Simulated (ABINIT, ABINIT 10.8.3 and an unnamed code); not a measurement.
# PbSe (Clausthalite): Bethe-Salpeter spectra with ABINIT

Aim: follow the lowest exciton of PbSe (Clausthalite) as the mesh is refined.

Program: ABINIT 10.8.3 and the unnamed code. Level of theory: PBE and many-body steps on it, plane waves. Results are calculated unless marked as measured.

## 1. Starting point

Symmetry: Fm-3m, No. 225, cubic system. Conventional cell: a = 6.121 Å, b = 6.121 Å, c = 6.121 Å, α = 90.00°, β = 90.00°, γ = 90.00°. Nearest to Pb lie 6 Se at 3.06 Å. Nearest to Se lie 6 Pb at 3.06 Å. Farther neighbours and most contacts between anions are not listed.

The cell and positions come from the Crystallography Open Database and are kept as given unless a step says otherwise. Spin-orbit coupling is left out unless a step names it.

## 2. Empty states on the mesh, 4×4×4 mesh, 271 bands

This step: ABINIT 10.8.3; DFT, PBE, plane waves, norm-conserving pseudopotentials.

The sums over transitions need many empty states on a uniform mesh; this step solves for them.

run.abi reads:

```
acell 3*1.0 Angstrom
rprim 
  -0.000000000000 3.060650000000 3.060650000000
  3.060650000000 0.000000000000 3.060650000000
  3.060650000000 3.060650000000 -0.000000000000
ntypat 2
znucl 82 34
natom 2
typat 1 2
xred 
  0.000000000000 0.000000000000 0.000000000000
  0.500000000000 0.500000000000 0.500000000000
pp_dirpath "pseudos"
pseudos "Pb.upf, Se.upf"
ecut 48
ngkpt 4 4 4
nshiftk 1
shiftk 0 0 0
kptopt 1
chksymbreak 0
iscf -2
irdden 1
istwfk *1
nband 271
nbdbuf 24
tolwfr 1e-09
nstep 60
prtvol 0
indata_prefix "in"
outdata_prefix "out"
tmpdata_prefix "tmp"
```

Run with:

```bash
> OMP_NUM_THREADS=1 mpirun -n 8 abinit run.abi > log
```

Numbers of over 12 decimals in the logs are rounded to 6 here.

Output:

```text
.Version 10.8.3 of ABINIT. v10.8.2 released Aug 2026.

 Symmetries : space group Fm -3 m (#225); Bravais cF (face-center cubic)
[... echo of the input left out ...]
== DATASET  1 ==================================================================
-   mpi_nproc: 8, omp_nthreads: 1 (-1 if OMP is not activated)

--- !DatasetInfo
iteration_state: {dtset: 1, }
dimensions: {natom: 2, nkpt: 8, mband: 271, nsppol: 1, nspinor: 1, nspden: 1, mpw: 6183, }
cutoff_energies: {ecut:  48.0, pawecutdg:  -1.0, }
[...]
5.18183    5.18183    5.18463    5.18463    5.18463    5.18726    5.18726    5.18727
   5.20327    5.20327    5.21130    5.21130    5.21996    5.21996    5.21996    5.23331
   5.25301    5.25301    5.25301    5.41530    5.41674    5.42138    5.42450
 prteigrs : prtvol=0 or 1, do not print more k-points.

== END DATASET(S) ==============================================================
================================================================================

 -outvars: echo values of variables after computation  --------
            nband         271
             nkpt           8
          spgroup         225
 [... the other variables as echoed above ...]

 Calculation completed.
```

It took 99 s on 8 MPI ranks of Intel Xeon 6975P-C (Granite Rapids), shared host; peak memory 1.1 GiB; 13 min of CPU time.

This step gave:

- gap: 0.2961 eV
- k of the valence top: 0.5, 0, 0
- k of the conduction bottom: 0.5, 0, 0
- least direct gap: 0.2961 eV
- k points computed: 8
- lowest point of the top converged band, above the valence top: 131.4805 eV

On this mesh the gap is 0.296 eV.

The density comes from a self-consistent run that is not shown.

## 3. Screening, 4×4×4 mesh, 247 bands, screening to 209.5 eV

The RPA dielectric matrix is built and inverted for each q.

This step: RPA screening on PBE, plane waves, norm-conserving pseudopotentials.

run.abi: that of step 2 with these lines changed.

```diff
@@ -20,10 +20,11 @@
 chksymbreak 0
-iscf -2
-irdden 1
 istwfk *1
-nband 271
-nbdbuf 24
-tolwfr 1e-09
-nstep 60
-prtvol 0
+occopt 1
+irdwfk 1
+optdriver 3
+nband 247
+ecuteps 7.7
+inclvkb 2
+awtr 1
+symchi 1
 indata_prefix "in"
```

Output:

```text
.Version 10.8.3 of ABINIT. v10.8.2 released Aug 2026.

 Symmetries : space group Fm -3 m (#225); Bravais cF (face-center cubic)
[... echo of the input left out ...]
== DATASET  1 ==================================================================
-   mpi_nproc: 8, omp_nthreads: 1 (-1 if OMP is not activated)

--- !DatasetInfo
iteration_state: {dtset: 1, }
dimensions: {natom: 2, nkpt: 8, mband: 247, nsppol: 1, nspinor: 1, nspden: 1, mpw: 6183, }
cutoff_energies: {ecut:  48.0, pawecutdg:  -1.0, }
[...]
--------------------------------------------------------------------------------
[... chi0 elements left out ...]
 For q-point:  0.000010 0.000020 0.000030
  dielectric constant = 107.2477
  dielectric constant without local fields = 117.0403

  Average fulfillment of the sum rule on Im[epsilon] for q-point    1 :     68.47  [%]
[... wings left out ...]
  q-point number  2        q = ( 0.250000, 0.000000, 0.000000) [r.l.u.]
--------------------------------------------------------------------------------
[... chi0 elements left out ...]
  Average fulfillment of the sum rule on Im[epsilon] for q-point    2 :     75.23  [%]

 [... 6 further q-points ...]
```

Run time: 2.4 min. Hardware: 8 MPI ranks; peak memory 3.8 GiB; 19 min of CPU time.

Numbers from this step:

```yaml
eps_infinity_with_local_fields_on_this_mesh_along_the_program_s_q_direction: 107.2
the_same_without_local_fields: 117.0
plasma_frequency: 33.26 eV
plane_waves_in_the_screening_matrix: 411
```

Local fields lower ε∞ by 8 %. The value itself is an artefact of the mesh, where one narrow direct gap carries too much weight.

## 4. Self-energy, 4×4×4 mesh, 247 bands, screening to 209.5 eV

The self-energy is evaluated for the states that the input lists, and the levels follow from it, in one-shot runs by the linearised quasiparticle equation.

This step: G0W0 on PBE, plane waves, norm-conserving pseudopotentials.

run.abi: that of step 3 with these lines changed.

```diff
@@ -23,8 +23,17 @@
 irdwfk 1
-optdriver 3
+optdriver 4
 nband 247
+gwcalctyp 0
+ecutsigx 48
+symsigma 1
+nkptgw 2
+kptgw 
+  0.5000000000 0.0000000000 0.0000000000
+  0.0000000000 0.0000000000 0.0000000000
+bdgw 
+  21 26
+  21 26
 ecuteps 7.7
-inclvkb 2
-awtr 1
-symchi 1
+irdscr 1
+ppmodel 1
 indata_prefix "in"
```

Output:

```text
.Version 10.8.3 of ABINIT. v10.8.2 released Aug 2026.

 Symmetries : space group Fm -3 m (#225); Bravais cF (face-center cubic)
[... echo of the input left out ...]
== DATASET  1 ==================================================================
-   mpi_nproc: 8, omp_nthreads: 1 (-1 if OMP is not activated)

--- !DatasetInfo
iteration_state: {dtset: 1, }
dimensions: {natom: 2, nkpt: 8, mband: 247, nsppol: 1, nspinor: 1, nspden: 1, mpw: 6183, }
cutoff_energies: {ecut:  48.0, pawecutdg:  -1.0, }
[...]
Band     E0 <VxcDFT>   SigX SigC(E0)      Z dSigC/dE  Sig(E)    E-E0       E
[...]
25  11.911 -12.072  -7.231  -4.838   0.793  -0.261 -12.070   0.003  11.914
       26  11.911 -12.072  -7.231  -4.838   0.793  -0.261 -12.070   0.003  11.914

== END DATASET(S) ==============================================================
================================================================================

 -outvars: echo values of variables after computation  --------
           etotal      0.0000000000E+00
            nband         247
             nkpt           8
          spgroup         225
 [... the other variables as echoed above ...]

 Calculation completed.
```

The job ended after 40 s (8 MPI ranks; peak memory 3.4 GiB; 5.2 min of CPU time).

This step gave:

- G0W0 gap on the points computed: 0.4030 eV
- starting gap on the mesh: 0.2961 eV
- k of the valence top: 0.5, 0, 0
- k of the conduction bottom: 0.5, 0, 0
- least direct G0W0 gap on the computed points: 0.4030 eV

The gap on the mesh goes from 0.30 eV to 0.40 eV, a correction of +0.11 eV.

The gap opens by 0.107 eV; the next steps shift the empty bands rigidly by 0.107 eV.

## 5. Excitons

Optical absorption needs the electron-hole interaction, solved here in a basis of vertical transitions on the mesh.

This step: Bethe-Salpeter equation on PBE with a scissors shift, plane waves, norm-conserving pseudopotentials.

run.abi: that of step 4 with these lines changed.

```diff
@@ -23,17 +23,17 @@
 irdwfk 1
-optdriver 4
-nband 247
-gwcalctyp 0
-ecutsigx 48
-symsigma 1
-nkptgw 2
-kptgw 
-  0.5000000000 0.0000000000 0.0000000000
-  0.0000000000 0.0000000000 0.0000000000
-bdgw 
-  21 26
-  21 26
-ecuteps 7.7
+optdriver 99
+bs_calctype 1
+mbpt_sciss 0.107 eV
+bs_loband 21
+nband 27
+bs_exchange_term 1
+bs_coulomb_term 11
+bs_coupling 0
+bs_algorithm 1
+bs_freq_mesh 0 6 0.05 eV
+zcut 0.15 eV
+ecuteps 4
+ecutwfn 24
+inclvkb 2
 irdscr 1
-ppmodel 1
 indata_prefix "in"
```

Output:

```text
.Version 10.8.3 of ABINIT. v10.8.2 released Aug 2026.

 Symmetries : space group Fm -3 m (#225); Bravais cF (face-center cubic)
[... echo of the input left out ...]
== DATASET  1 ==================================================================
-   mpi_nproc: 8, omp_nthreads: 1 (-1 if OMP is not activated)

--- !DatasetInfo
iteration_state: {dtset: 1, }
dimensions: {natom: 2, nkpt: 8, mband: 27, nsppol: 1, nspinor: 1, nspden: 1, mpw: 2200, }
cutoff_energies: {ecut:  24.0, pawecutdg:  -1.0, }
electrons: {nelect:   4.60000000E+01, charge:   0.00000000E+00, occopt:   1.00000000E+00, tsmear:   1.00000000E-02, }

 Exciton: Calculation of dielectric properties by solving the Bethe-Salpeter equation
 in frequency domain and reciprocal space on a transitions basis set.
 Based on a program developed by L. Reining, V. Olevano, F. Sottile,
 S. Albrecht, and G. Onida. Incorporated in ABINIT by M. Giantomassi.

.Using double precision arithmetic ; gwpc =  8

[... cell and pseudopotentials left out ...]
--------------------------------------------------------------------------------

 ==== K-mesh for the wavefunctions ====
 Number of points in the irreducible wedge :     8
[... list of points left out ...]
 Together with 48 symmetry operations and time-reversal symmetry
 yields    64 points in the full Brillouin Zone.

 ==== Q-mesh for the screening function ====
 Number of points in the irreducible wedge :     8
[... list of points left out ...]
 Together with 48 symmetry operations and time-reversal symmetry
 yields    64 points in the full Brillouin Zone.

 vcoul_init : cutoff-mode = AUXILIARY_FUNCTION
 q-points for optical limit:   1
     1)      0.000010    0.000020    0.000030
 setmesh: FFT mesh size selected  =    25x   25x   25
          total number of points  =        15625

 ==== Fundamental parameters for the solution of the Bethe-Salpeter equation: ====
 Algorithm: Direct diagonalization.
 Dimension of the v, W matrices,  npweps  = 169
 Cutoff for the wavefunctions,    npwwfn  = 2109
 Number of k-points in the IBZ,   nkibz   = 8
 Highest empty band included,     nband   = 27
 === Spin UP ===
 Number of resonant transitions          768
 Lowest occupied state                   21
 Highest occupied state                  23
 Lowest unoccupied state                 24
 Highest unoccupied state                27
 Minimum frequency [eV]           Emin    =   0.00
 Maximum frequency [eV]           Emax    =   6.00
 Frequency step [eV]              dE      =   0.05
 Lorentzian broadening [eV]       eta     =   0.15
 RPA L0 with KS energies and KS wavefunctions
 Scissors operator energy [eV] =          0.11
 Local fields effects (v term) included
 Excitonic effects (W term) included
 Full W_GG' included
 W is read from an external SCR file
 Resonant-only calculation (Hermitian case)

 Calculating epsilon_Macro(q-->0,w), along the following directions:
 q = (  1.062924  0.000000  0.000000) [r.l.u.]
 q = (  0.000000  1.062924  0.000000) [r.l.u.]
 q = (  0.000000  0.000000  1.062924) [r.l.u.]
 q = (  0.000000  0.920519  0.920519) [r.l.u.]
 q = (  0.920519  0.000000  0.920519) [r.l.u.]
 q = (  0.920519  0.920519  0.000000) [r.l.u.]
 Number of electrons calculated from density =   45.7737; Expected =   46.0000
 average of density, n =  0.118290
 r_s =    1.2637
 omega_plasma =   33.1764 [eV]

. Writing resonant excitonic Hamiltonian on file out_BSR; file size=   0.00 [Gb].
 Direct diagonalization of the resonant excitonic Hamiltonian, Matrix size= 768
. Using LAPACK sequential version.
 Excitonic eigenvalues in eV up to n=   32
   0.39489   0.40316   0.40317   0.40767   1.77967   1.78544   1.78553   1.79322
   1.79323   1.79326   1.80041   1.80047   1.84053   1.84718   1.84733   1.85543
   1.85544   1.85845   1.86105   1.86111   2.24383   2.24992   2.25063   2.25212
   2.25267   2.25334   2.25380   2.26004   2.27407   2.27567   2.27576   2.30491

 First excitonic eigenvalue=    0.39 [eV]
 Last  excitonic eigenvalue=   12.23 [eV]

 GW  direct gap       0.40  0.00 [eV]
 EXC direct gap       0.39  0.00 [eV]
 EXC binding energy   0.01  0.00 [eV]

 Excitonic eigenvalues up to the GW energy gap [eV]
  1 (  0.39  0.00)

 Macroscopic dielectric function:
 omega [eV] <KS_RPA_nlf>  <GW_RPA_nlf>  <BSE>
   0.0000 100.6532   0.0000  85.1376   0.0000  87.7654   0.0000
   0.0500 100.9504  10.7629  85.5755   5.1936  88.2183   5.3431
   0.1000 101.4098  23.2538  86.8503  11.0405  89.5381  11.3557
   0.1500 100.3412  39.2443  88.7869  18.3428  91.5481  18.8595
   0.2000  93.7153  59.5639  90.8396  28.1989  93.6968  28.9815
   0.2500  75.3259  80.3025  91.4939  42.0100  94.4493  43.1664
   0.3000  44.6343  89.4455  87.1251  60.6477  90.1160  62.3485
   0.3500  15.6301  79.5253  71.6406  81.0570  74.4238  83.5110
   0.4000   0.3394  60.3947  42.9148  92.0099  44.9515  95.2052
   0.4500  -3.6008  43.1875  13.2890  84.0056  14.1559  87.3381

 Writing KS-RPA macroscopic dielectric function without local fields to file: out_RPA_NLF_MDF
 Writing GW-RPA macroscopic dielectric function without local fields to file: out_GW_NLF_MDF
 Writing EXC Macroscopic dielectric function to file: out_EXC_MDF

== END DATASET(S) ==============================================================
================================================================================

 -outvars: echo values of variables after computation  --------
           etotal      0.0000000000E+00
            nband          27
             nkpt           8
          spgroup         225
 [... the other variables as echoed above ...]

 Calculation completed.
```

It took 8.8 s on 8 MPI ranks; peak memory 0.84 GiB.

Numbers from this step:

```
direct gap of the transition levels                            : 0.4030 eV
transitions in the window                                      : 768
first strong exciton (over a fiftieth of the strongest listed) : 0.3949 eV
lowest state                                                   : 0.3949 eV
binding of the lowest state below the direct gap               : 0.008110 eV
Coulomb term of one mesh cell                                  : 0.02472 eV
```

The binding is 0.33 times the screened Coulomb term of one mesh cell (0.02 eV), so it is not shown settled.

The lowest state lies at 0.395 eV, 0.008 eV under the direct gap.

Lines within 3 meV are set at the lowest of them, and the highest group, which the list may cut short, is left out. Exciton lines, with heights relative to the strongest:

```tsv
position (eV)	lines merged	oscillator strength, relative
0.395	1	2.1
0.403	2	100
0.408	1	47
1.780	1	26
1.785	2	25
1.793	3	24
1.800	2	1.8
1.841	1	15
1.847	2	24
```

The ε₂ has structure finer than the step of the table below, so its rows give means over 0.25 eV, whole bins alone (the curve runs from 0 to 5.95 eV). Peaks (eV: height): BSE 0.400: 95.0, 1.800: 77.8, 3.000: 41.6; no electron-hole interaction 0.400: 92.0, 1.850: 69.5, 3.100: 46.7; Kohn-Sham, no shift 0.300: 89.4, 1.750: 68.8, 2.950: 46.8.

Mean over the three Cartesian directions of q; broadening 0.15 eV; transition window only. Limits: finite bands, cutoff and mesh; no spin-orbit coupling; exciton not shown settled in the k mesh. ε₂ against photon energy; means over each step:

```tsv
photon energy (eV)	BSE	no electron-hole interaction	Kohn-Sham, no shift
0.25	47.4	46.2	67.9
0.50	65.8	63.3	35.6
0.75	17.2	16.4	9.81
1.00	7.90	7.31	6.25
1.25	8.33	7.24	8.84
1.50	19.3	15.4	26.7
1.75	61.8	52.0	58.7
2.00	38.8	40.0	25.9
2.25	20.2	19.2	16.2
2.50	16.0	14.7	18.6
2.75	30.9	29.0	34.6
3.00	38.4	41.1	42.1
3.25	23.4	32.3	22.4
3.50	10.1	12.5	9.30
3.75	8.51	9.55	11.7
4.00	10.8	13.7	12.4
4.25	5.39	8.29	5.64
4.50	3.28	4.60	5.36
4.75	4.51	6.12	4.95
5.00	2.45	2.96	2.30
5.25	1.99	2.13	2.42
5.50	3.14	3.50	3.96
5.75	3.14	3.78	3.79
```

## 6. Triplet (no exchange term)

run.abi: that of step 5 with these lines changed.

```diff
@@ -27,4 +27,4 @@
 bs_loband 21
-nband 27
-bs_exchange_term 1
+nband 26
+bs_exchange_term 0
 bs_coulomb_term 11
@@ -32,3 +32,3 @@
 bs_algorithm 1
-bs_freq_mesh 0 6 0.05 eV
+bs_freq_mesh 0 4 0.05 eV
 zcut 0.15 eV
```

Output:

```text
.Version 10.8.3 of ABINIT. v10.8.2 released Aug 2026.

 Symmetries : space group Fm -3 m (#225); Bravais cF (face-center cubic)
[... echo of the input left out ...]
== DATASET  1 ==================================================================
-   mpi_nproc: 8, omp_nthreads: 1 (-1 if OMP is not activated)

--- !DatasetInfo
iteration_state: {dtset: 1, }
dimensions: {natom: 2, nkpt: 8, mband: 26, nsppol: 1, nspinor: 1, nspden: 1, mpw: 2200, }
cutoff_energies: {ecut:  24.0, pawecutdg:  -1.0, }
electrons: {nelect:   4.60000000E+01, charge:   0.00000000E+00, occopt:   1.00000000E+00, tsmear:   1.00000000E-02, }

 Exciton: Calculation of dielectric properties by solving the Bethe-Salpeter equation
 in frequency domain and reciprocal space on a transitions basis set.
 Based on a program developed by L. Reining, V. Olevano, F. Sottile,
 S. Albrecht, and G. Onida. Incorporated in ABINIT by M. Giantomassi.

.Using double precision arithmetic ; gwpc =  8

[... cell and pseudopotentials left out ...]
--------------------------------------------------------------------------------

 ==== K-mesh for the wavefunctions ====
 Number of points in the irreducible wedge :     8
[... list of points left out ...]
 Together with 48 symmetry operations and time-reversal symmetry
 yields    64 points in the full Brillouin Zone.

 ==== Q-mesh for the screening function ====
 Number of points in the irreducible wedge :     8
[... list of points left out ...]
 Together with 48 symmetry operations and time-reversal symmetry
 yields    64 points in the full Brillouin Zone.

 vcoul_init : cutoff-mode = AUXILIARY_FUNCTION
 q-points for optical limit:   1
     1)      0.000010    0.000020    0.000030
 setmesh: FFT mesh size selected  =    25x   25x   25
[...]
Number of electrons calculated from density =   45.7737; Expected =   46.0000
 average of density, n =  0.118290
 r_s =    1.2637
 omega_plasma =   33.1764 [eV]

. Writing resonant excitonic Hamiltonian on file out_BSR; file size=   0.00 [Gb].
 Direct diagonalization of the resonant excitonic Hamiltonian, Matrix size= 576
. Using LAPACK sequential version.
 Excitonic eigenvalues in eV up to n=   32
   0.37357   0.37371   0.37892   0.38381   1.75656   1.76725   1.76757   1.78911
   1.78913   1.79178   1.79953   1.79957   1.82340   1.83147   1.83171   1.85293
   1.85294   1.85549   1.86036   1.86041   2.20135   2.21266   2.21357   2.22003
   2.23431   2.23691   2.23701   2.24235   2.24460   2.24761   2.24994   2.25053

 First excitonic eigenvalue=    0.37 [eV]
 Last  excitonic eigenvalue=   10.68 [eV]

 GW  direct gap       0.40  0.00 [eV]
 EXC direct gap       0.37  0.00 [eV]
 EXC binding energy   0.03  0.00 [eV]

 Excitonic eigenvalues up to the GW energy gap [eV]
  1 (  0.37  0.00)
  2 (  0.37  0.00)
  3 (  0.38  0.00)
  4 (  0.38  0.00)

 Macroscopic dielectric function:
 omega [eV] <KS_RPA_nlf>  <GW_RPA_nlf>  <BSE>
   0.0000 100.3400   0.0000  84.8285   0.0000  92.0266   0.0000
   0.0500 100.6372  10.7629  85.2663   5.1935  92.4998   6.4630
   0.1000 101.0966  23.2537  86.5411  11.0403  93.8374  13.8068
[...]
0.4000   0.0255  60.3941  42.6050  92.0093  27.4062  92.8650
   0.4500  -3.9150  43.1869  12.9790  84.0049   3.2153  76.3680

 Writing KS-RPA macroscopic dielectric function without local fields to file: out_RPA_NLF_MDF
 Writing GW-RPA macroscopic dielectric function without local fields to file: out_GW_NLF_MDF
 Writing EXC Macroscopic dielectric function to file: out_EXC_MDF

== END DATASET(S) ==============================================================
================================================================================

 -outvars: echo values of variables after computation  --------
           etotal      0.0000000000E+00
            nband          26
             nkpt           8
          spgroup         225
 [... the other variables as echoed above ...]

 Calculation completed.
```

Wall time 6.6 s (8 MPI ranks); peak memory 0.84 GiB.

The lowest triplet lies at 0.374 eV; without spin-orbit coupling triplets are dark, so no spectrum is read.

(Continued in part 2 of 3.)

[Paths, hosts, dates, memory and timing lines, banners, echoed tables and standing remarks are left out of the program output.]

[Logs are printed without paths, hosts, clocks, repeated set-up lines and the standing remarks that a program may print on its own settings, such as how far it seeks lower states.]

[Runs of the session that timed out or met a known fault of the program may be left out.]

[Hosts, paths, dates, database ids (printed as entryN), source tags and the programs' standing remarks are cut or masked in the printed files.]

[G0W0 gaps are taken among the corrected bands and points alone; a level outside them can change the order at an edge.]

[Where the unnamed code stands beside ABINIT at settings called matched, ABINIT's density can come from a denser mesh and the files from another edition; pairs whose starting gaps differed by over 0.03 eV were left out, so agreement reads better than it is.]
